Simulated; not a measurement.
**Cost against accuracy in the optics of TePb**

How far do the settings move the optical read-outs of TePb?

Main program and level: unnamed code; DFT, PBE, plane-wave PAW, default files, scalar-relativistic, independent-particle optical response without local fields.

### 1. Starting point

The structure is cubic, space group Fm-3m (No. 225). Conventional cell: a = 6.462 Å, b = 6.462 Å, c = 6.462 Å, α = 90.00°, β = 90.00°, γ = 90.00°. Nearest to Pb lie 6 Te at 3.23 Å. Te has 6 Pb at 3.23 Å nearest. Farther neighbours and most contacts between anions are not listed.

### 2. Spectrum

The spectrum is a sum over vertical transitions between filled and empty bands at the fixed density, so many empty bands are needed.

Contents of input.yaml:

```yaml
crystal:
  lattice:
    - [0.0, 3.231, 3.231]
    - [3.231, 0.0, 3.231]
    - [3.231, 3.231, 0.0]
  atoms:
    - { symbol: Pb, position: [0.0, 0.0, 0.0] }
    - { symbol: Te, position: [0.5, 0.5, 0.5] }
kpoints:
  mp_grid: { grid: [7, 7, 7] }
scf:
  occupations: { method: fixed }
hamiltonian:
  xc: pbe
  pseudopotentials: { kind: paw }
output:
  optics:
    e_range: [0, 14]
    de: 0.05
    sigma: 0.1
    nscf_kmesh: { grid: [6, 6, 6] }
    bands: { spectra_wanted_up_to: 14 }
```

Started as:

```sh
> dft run input.yaml --threads 4 --pin off --max-ram 8192MiB --backend cpu --events-out ev --progress --plain --runs-dir out
```

Numbers of over 12 decimals in the logs are rounded to 6 here.

What it wrote:

```text
[...]
Crystal: 2 atoms, lattice volume = 67.459 Å³
Basis set: ecut = 420 eV, 1363 PW (Γ)
Bands: 19, of which v1, the nominal top of the filled ones, is band 15 counted from 1 (14 counted from 0)
[...]
Space group: Fm-3m (ITA 225), of the structure as read, at distance tolerance 4.1e-5 Å
k-points: 20 of 343
[...]
preconditioner: auto → none  [insulator: Δε(μ)=1.006 eV  Ē_g=14.732 eV  n_scr=14 (ndim 8)  ℏωp=20.2 eV  f_vac=0.014  ε∞_Penn≈2.9]
[...]
SCF 1 converged in 9 iterations: F = -18887.165654 eV  dr2 = 1.53e-12
[...]
SCF converged after 9 iterations
Free energy (F): -18887.165654 eV
[...]
Fermi energy:    8.599519 eV
[...]
(head of the table of spectra)
# eps_inf(xx yy zz) = 29.247448 29.247448 29.247448
# eps_inf_bands = all
# eps_inf_summed_bands(xx yy zz) = 29.126492 29.126492 29.126492
# eps_inf_completed(xx yy zz) = 29.247448 29.247448 29.247448
# k_sum = mesh_cells
# eps2_relative_error = 0.0021
# eps_inf_relative_error = 0.0037
# f_sum_n_eff(xx yy zz) = 18.350042 18.350042 18.350042 of n_electrons = 30.000000
# f_sum_n_eff_momentum_only(xx yy zz) = 11.180887 11.180887 11.180887
# n_bands = 38
# n_bands_set_by = photon_energy
# valid_up_to_ev = 20.757077
# evaluated_top_ev = 61.250000
# all_electron_strengths = true
# band_completion = completed
# lanczos_steps = 8
# wanted_up_to_ev = 14.000000
# change_inside_cells = 0.0016 (estimated)
```

The job ended after 11 s (4 threads of Arm Neoverse V1, shared host; peak memory 0.64 GiB).

This step gave:

- electronic dielectric constant ε∞, mean over x, y and z (by symmetry where fewer were run): 29.25
- absorption onset, first axis (α over 10⁴ cm⁻¹, or the direct gap if that lies higher): 0.9647 eV
- main peak of Im epsilon, first axis: 1.910 eV
- photocurrent from vertical transitions in a film 500 nm thick on a perfect mirror (two passes), AM1.5G, no front reflection, all carriers collected: 50.98 mA/cm²
- least direct gap on the mesh: 0.7311 eV
- bands summed: 38
- spectra valid up to: 20.76 eV
- program's estimate of the k-sum error in Im epsilon: 0.21 %
- electrons in the f-sum: 18.35

The Im ε, any direction has structure finer than the step of the table below, so its rows give means over 0.5 eV, whole bins alone (the curve runs from 0 to 14 eV). Peaks (eV: height): 1.90: 98.8.

Table of Im ε, any direction by photon energy; means over each step:

photon energy (eV), Im ε, any direction and a bar:
```
      0.5        0.0 
      1.0        2.3 #
      1.5       31.1 ############
      2.0       80.9 ##############################
      2.5       30.8 ###########
      3.0       12.3 #####
      3.5        6.1 ##
      4.0        3.5 #
      4.5        2.3 #
      5.0        1.8 #
      5.5        2.8 #
      6.0        4.4 ##
      6.5        4.9 ##
      7.0        4.9 ##
      7.5        3.2 #
      8.0        2.1 #
      8.5        1.8 #
      9.0        1.7 #
      9.5        1.9 #
     10.0        1.5 #
     10.5        1.2 
     11.0        0.9 
     11.5        0.8 
     12.0        0.7 
     12.5        0.6 
     13.0        0.5 
     13.5        0.5
```

### 3. Scissors of 0.4 eV

The gap is opened by hand; the transitions move up and the static response falls.

Changes to input.yaml since step 2:

```diff
@@ -20,2 +20,3 @@
     sigma: 0.1
+    scissors: 0.4
     nscf_kmesh: { grid: [6, 6, 6] }
```

What it wrote:

```text
[...]
Crystal: 2 atoms, lattice volume = 67.459 Å³
Basis set: ecut = 420 eV, 1363 PW (Γ)
Bands: 19, of which v1, the nominal top of the filled ones, is band 15 counted from 1 (14 counted from 0)
[...]
k-points: 20 of 343
[...]
SCF 1 converged in 9 iterations: F = -18887.165654 eV  dr2 = 1.53e-12
[...]
SCF converged after 9 iterations
Free energy (F): -18887.165654 eV
[...]
Fermi energy:    8.599519 eV
[...]
(head of the table of spectra)
# eps_inf(xx yy zz) = 24.669530 24.669530 24.669530
# eps_inf_bands = all
# eps_inf_summed_bands(xx yy zz) = 24.542870 24.542870 24.542870
# eps_inf_completed(xx yy zz) = 24.669530 24.669530 24.669530
# k_sum = mesh_cells
# eps2_relative_error = 0.0021
# eps_inf_relative_error = 0.0037
# f_sum_n_eff(xx yy zz) = 17.832690 17.832690 17.832690 of n_electrons = 30.000000
# f_sum_n_eff_momentum_only(xx yy zz) = 11.016509 11.016509 11.016509
# n_bands = 37
# n_bands_set_by = photon_energy
# valid_up_to_ev = 21.040450
# evaluated_top_ev = 61.300000
# all_electron_strengths = true
# band_completion = completed
# lanczos_steps = 8
# wanted_up_to_ev = 14.000000
# change_inside_cells = 0.0013 (estimated)
```

Wall time 11 s (4 threads); peak memory 0.64 GiB; 41 s of CPU time.

Read-outs, printed or worked out from the files:

| Quantity | Value |
| --- | --- |
| electronic dielectric constant ε∞, mean over x, y and z (by symmetry where fewer were run) | 24.67 |
| absorption onset, first axis (α over 10⁴ cm⁻¹, or the direct gap if that lies higher) | 1.316 eV |
| main peak of Im epsilon, first axis | 2.310 eV |
| photocurrent from vertical transitions in a film 500 nm thick on a perfect mirror (two passes), AM1.5G, no front reflection, all carriers collected | 37.16 mA/cm² |
| least direct gap on the mesh | 1.131 eV |
| bands summed | 37 |
| spectra valid up to | 21.04 eV |
| electrons in the f-sum | 17.83 |

The Im ε has structure finer than the step of the table below, so its rows give means over 0.5 eV, whole bins alone (the curve runs from 0 to 14 eV). Peaks (eV: height): base run 1.90: 98.8; scissors of 0.4 eV 2.30: 98.8.

The runs together. Im ε against photon energy; means over each step:

| photon energy (eV) | base run | scissors of 0.4 eV |
| --- | --- | --- |
| 0.5 | 0.0196 | 0 |
| 1.0 | 2.29 | 0.0877 |
| 1.5 | 31.1 | 4.21 |
| 2.0 | 80.9 | 46.3 |
| 2.5 | 30.8 | 72.6 |
| 3.0 | 12.3 | 25.2 |
| 3.5 | 6.09 | 10.6 |
| 4.0 | 3.47 | 5.39 |
| 4.5 | 2.28 | 3.16 |
| 5.0 | 1.80 | 2.12 |
| 5.5 | 2.81 | 1.87 |
| 6.0 | 4.42 | 3.03 |
| 6.5 | 4.89 | 4.58 |
| 7.0 | 4.94 | 5.14 |
| 7.5 | 3.21 | 4.66 |
| 8.0 | 2.15 | 2.91 |
| 8.5 | 1.79 | 2.03 |
| 9.0 | 1.66 | 1.75 |
| 9.5 | 1.87 | 1.66 |
| 10.0 | 1.55 | 1.89 |
| 10.5 | 1.16 | 1.44 |
| 11.0 | 0.946 | 1.11 |
| 11.5 | 0.772 | 0.908 |
| 12.0 | 0.704 | 0.749 |
| 12.5 | 0.626 | 0.688 |
| 13.0 | 0.544 | 0.614 |
| 13.5 | 0.471 | 0.526 |

ε∞ goes from 29.2 to 24.7, the least direct gap goes from 0.731 to 1.13 eV, the onset goes from 0.965 to 1.32 eV and the main peak goes from 1.91 to 2.31 eV, at about the same cost.

### 4. Scissors of 0.8 eV

A scissors shift moves all empty bands up rigidly, as a cheap stand-in for the quasiparticle correction.

Changes to input.yaml since step 3:

```diff
@@ -20,3 +20,3 @@
     sigma: 0.1
-    scissors: 0.4
+    scissors: 0.8
     nscf_kmesh: { grid: [6, 6, 6] }
```

What it wrote:

```text
[...]
Crystal: 2 atoms, lattice volume = 67.459 Å³
Basis set: ecut = 420 eV, 1363 PW (Γ)
Bands: 19, of which v1, the nominal top of the filled ones, is band 15 counted from 1 (14 counted from 0)
[...]
k-points: 20 of 343
[...]
SCF 1 converged in 9 iterations: F = -18887.165654 eV  dr2 = 1.53e-12
[...]
SCF converged after 9 iterations
Free energy (F): -18887.165654 eV
[...]
Fermi energy:    8.599519 eV
[...]
(head of the table of spectra)
# eps_inf(xx yy zz) = 21.442301 21.442301 21.442301
# eps_inf_bands = all
# eps_inf_summed_bands(xx yy zz) = 21.305179 21.305179 21.305179
# eps_inf_completed(xx yy zz) = 21.442301 21.442301 21.442301
# k_sum = mesh_cells
# eps2_relative_error = 0.0021
# eps_inf_relative_error = 0.0037
# f_sum_n_eff(xx yy zz) = 16.792571 16.792571 16.792571 of n_electrons = 30.000000
# f_sum_n_eff_momentum_only(xx yy zz) = 10.696219 10.696219 10.696219
# n_bands = 35
# n_bands_set_by = photon_energy
# valid_up_to_ev = 19.834504
# evaluated_top_ev = 60.500000
# all_electron_strengths = true
# band_completion = completed
# lanczos_steps = 8
# wanted_up_to_ev = 14.000000
# change_inside_cells = 0.0010 (estimated)
```

The job ended after 10 s (4 threads; peak memory 0.62 GiB; 39 s of CPU time).

This step gave:

- electronic dielectric constant ε∞, mean over x, y and z (by symmetry where fewer were run): 21.44
- absorption onset, first axis (α over 10⁴ cm⁻¹, or the direct gap if that lies higher): 1.680 eV
- main peak of Im epsilon, first axis: 2.710 eV
- photocurrent from vertical transitions in a film 500 nm thick on a perfect mirror (two passes), AM1.5G, no front reflection, all carriers collected: 24.11 mA/cm²
- least direct gap on the mesh: 1.531 eV
- bands summed: 35
- spectra valid up to: 19.83 eV
- electrons in the f-sum: 16.79

The Im ε has structure finer than the step of the table below, so its rows give means over 0.5 eV, whole bins alone (the curve runs from 0 to 14 eV). Peaks (eV: height): base run 1.90: 98.8; scissors of 0.8 eV 2.70: 98.8.

The runs together. Im ε against photon energy; means over each step:

| photon energy (eV) | base run | scissors of 0.8 eV |
| --- | --- | --- |
| 0.5 | 0.0196 | 0 |
| 1.0 | 2.29 | 0 |
| 1.5 | 31.1 | 0.251 |
| 2.0 | 80.9 | 7.43 |
| 2.5 | 30.8 | 62.4 |
| 3.0 | 12.3 | 60.3 |
| 3.5 | 6.09 | 20.8 |
| 4.0 | 3.47 | 9.13 |
| 4.5 | 2.28 | 4.79 |
| 5.0 | 1.80 | 2.90 |
| 5.5 | 2.81 | 1.97 |
| 6.0 | 4.42 | 2.07 |
| 6.5 | 4.89 | 3.23 |
| 7.0 | 4.94 | 4.64 |
| 7.5 | 3.21 | 5.36 |
| 8.0 | 2.15 | 4.32 |
| 8.5 | 1.79 | 2.67 |
| 9.0 | 1.66 | 1.94 |
| 9.5 | 1.87 | 1.72 |
| 10.0 | 1.55 | 1.69 |
| 10.5 | 1.16 | 1.86 |
| 11.0 | 0.946 | 1.36 |
| 11.5 | 0.772 | 1.07 |
| 12.0 | 0.704 | 0.871 |
| 12.5 | 0.626 | 0.734 |
| 13.0 | 0.544 | 0.670 |
| 13.5 | 0.471 | 0.599 |

ε∞ goes from 29.2 to 21.4, the least direct gap goes from 0.731 to 1.53 eV, the onset goes from 0.965 to 1.68 eV and the main peak goes from 1.91 to 2.71 eV, at about the same cost.

### 5. Scissors of 1.2 eV

Changes to input.yaml since step 4:

```diff
@@ -20,3 +20,3 @@
     sigma: 0.1
-    scissors: 0.8
+    scissors: 1.2
     nscf_kmesh: { grid: [6, 6, 6] }
```

What it wrote:

```text
[...]
Crystal: 2 atoms, lattice volume = 67.459 Å³
Basis set: ecut = 420 eV, 1363 PW (Γ)
Bands: 19, of which v1, the nominal top of the filled ones, is band 15 counted from 1 (14 counted from 0)
[...]
k-points: 20 of 343
[...]
SCF 1 converged in 9 iterations: F = -18887.165654 eV  dr2 = 1.53e-12
[...]
SCF converged after 9 iterations
Free energy (F): -18887.165654 eV
[...]
Fermi energy:    8.599519 eV
[...]
(head of the table of spectra)
# eps_inf(xx yy zz) = 19.031598 19.031598 19.031598
# eps_inf_bands = all
# eps_inf_summed_bands(xx yy zz) = 18.895545 18.895545 18.895545
# eps_inf_completed(xx yy zz) = 19.031598 19.031598 19.031598
# k_sum = mesh_cells
# eps2_relative_error = 0.0021
# eps_inf_relative_error = 0.0037
# f_sum_n_eff(xx yy zz) = 16.792571 16.792571 16.792571 of n_electrons = 30.000000
# f_sum_n_eff_momentum_only(xx yy zz) = 10.696219 10.696219 10.696219
# n_bands = 35
# n_bands_set_by = photon_energy
# valid_up_to_ev = 20.234504
# evaluated_top_ev = 60.900000
# all_electron_strengths = true
# band_completion = completed
# lanczos_steps = 8
# wanted_up_to_ev = 14.000000
# change_inside_cells = 0.0007 (estimated)
```

The job ended after 11 s (4 threads; peak memory 0.62 GiB; 39 s of CPU time).

This step gave:

```
electronic dielectric constant ε∞, mean over x, y and z (by symmetry where fewer were run)                                                          : 19.03
absorption onset, first axis (α over 10⁴ cm⁻¹, or the direct gap if that lies higher)                                                               : 2.054 eV
main peak of Im epsilon, first axis                                                                                                                 : 3.110 eV
photocurrent from vertical transitions in a film 500 nm thick on a perfect mirror (two passes), AM1.5G, no front reflection, all carriers collected : 14.02 mA/cm²
least direct gap on the mesh                                                                                                                        : 1.931 eV
spectra valid up to                                                                                                                                 : 20.23 eV
```

The Im ε has structure finer than the step of the table below, so its rows give means over 0.5 eV, whole bins alone (the curve runs from 0 to 14 eV). Peaks (eV: height): base run 1.90: 98.8; scissors of 1.2 eV 3.10: 98.8.

The runs together. Table of Im ε by photon energy; means over each step:

| photon energy (eV) | base run | scissors of 1.2 eV |
| --- | --- | --- |
| 0.5 | 0.0196 | 0 |
| 1.0 | 2.29 | 0 |
| 1.5 | 31.1 | 0 |
| 2.0 | 80.9 | 0.582 |
| 2.5 | 30.8 | 12.4 |
| 3.0 | 12.3 | 75.4 |
| 3.5 | 6.09 | 48.0 |
| 4.0 | 3.47 | 17.3 |
| 4.5 | 2.28 | 7.93 |
| 5.0 | 1.80 | 4.27 |
| 5.5 | 2.81 | 2.67 |
| 6.0 | 4.42 | 1.87 |
| 6.5 | 4.89 | 2.33 |
| 7.0 | 4.94 | 3.55 |
| 7.5 | 3.21 | 4.75 |
| 8.0 | 2.15 | 5.35 |
| 8.5 | 1.79 | 3.94 |
| 9.0 | 1.66 | 2.46 |
| 9.5 | 1.87 | 1.87 |
| 10.0 | 1.55 | 1.70 |
| 10.5 | 1.16 | 1.73 |
| 11.0 | 0.946 | 1.80 |
| 11.5 | 0.772 | 1.28 |
| 12.0 | 0.704 | 1.03 |
| 12.5 | 0.626 | 0.834 |
| 13.0 | 0.544 | 0.725 |
| 13.5 | 0.471 | 0.653 |

ε∞ goes from 29.2 to 19.0, the least direct gap goes from 0.731 to 1.93 eV, the onset goes from 0.965 to 2.05 eV and the main peak goes from 1.91 to 3.11 eV, at about the same cost.

### 6. Scissors of 1.6 eV

Changes to input.yaml since step 5:

```diff
@@ -20,3 +20,3 @@
     sigma: 0.1
-    scissors: 1.2
+    scissors: 1.6
     nscf_kmesh: { grid: [6, 6, 6] }
```

What it wrote:

```text
[...]
Crystal: 2 atoms, lattice volume = 67.459 Å³
Basis set: ecut = 420 eV, 1363 PW (Γ)
Bands: 19, of which v1, the nominal top of the filled ones, is band 15 counted from 1 (14 counted from 0)
[...]
k-points: 20 of 343
[...]
SCF 1 converged in 9 iterations: F = -18887.165654 eV  dr2 = 1.53e-12
[...]
SCF converged after 9 iterations
Free energy (F): -18887.165654 eV
[...]
Fermi energy:    8.599519 eV
[...]
(head of the table of spectra)
# eps_inf(xx yy zz) = 17.155729 17.155729 17.155729
# eps_inf_bands = all
# eps_inf_summed_bands(xx yy zz) = 17.020669 17.020669 17.020669
# eps_inf_completed(xx yy zz) = 17.155729 17.155729 17.155729
# k_sum = mesh_cells
# eps2_relative_error = 0.0021
# eps_inf_relative_error = 0.0038
# f_sum_n_eff(xx yy zz) = 16.792571 16.792571 16.792571 of n_electrons = 30.000000
# f_sum_n_eff_momentum_only(xx yy zz) = 10.696219 10.696219 10.696219
# n_bands = 35
# n_bands_set_by = photon_energy
# valid_up_to_ev = 20.634504
# evaluated_top_ev = 61.300000
# all_electron_strengths = true
# band_completion = completed
# lanczos_steps = 7
# wanted_up_to_ev = 14.000000
# change_inside_cells = 0.0006 (estimated)
```

The job ended after 10 s (4 threads; peak memory 0.62 GiB; 39 s of CPU time).

Read-outs, printed or worked out from the files:

| Property | Result |
| --- | --- |
| electronic dielectric constant ε∞, mean over x, y and z (by symmetry where fewer were run) | 17.16 |
| absorption onset, first axis (α over 10⁴ cm⁻¹, or the direct gap if that lies higher) | 2.432 eV |
| main peak of Im epsilon, first axis | 3.510 eV |
| photocurrent from vertical transitions in a film 500 nm thick on a perfect mirror (two passes), AM1.5G, no front reflection, all carriers collected | 7.348 mA/cm² |
| least direct gap on the mesh | 2.331 eV |
| spectra valid up to | 20.63 eV |

(Continued in part 2 of 2.)

[Logs are printed without paths, hosts, clocks, repeated set-up lines and the standing remarks that a program may print on its own settings, such as how far it seeks lower states.]

[Hosts, paths, dates, database ids (printed as entryN), source tags and the programs' standing remarks are cut or masked in the printed files.]
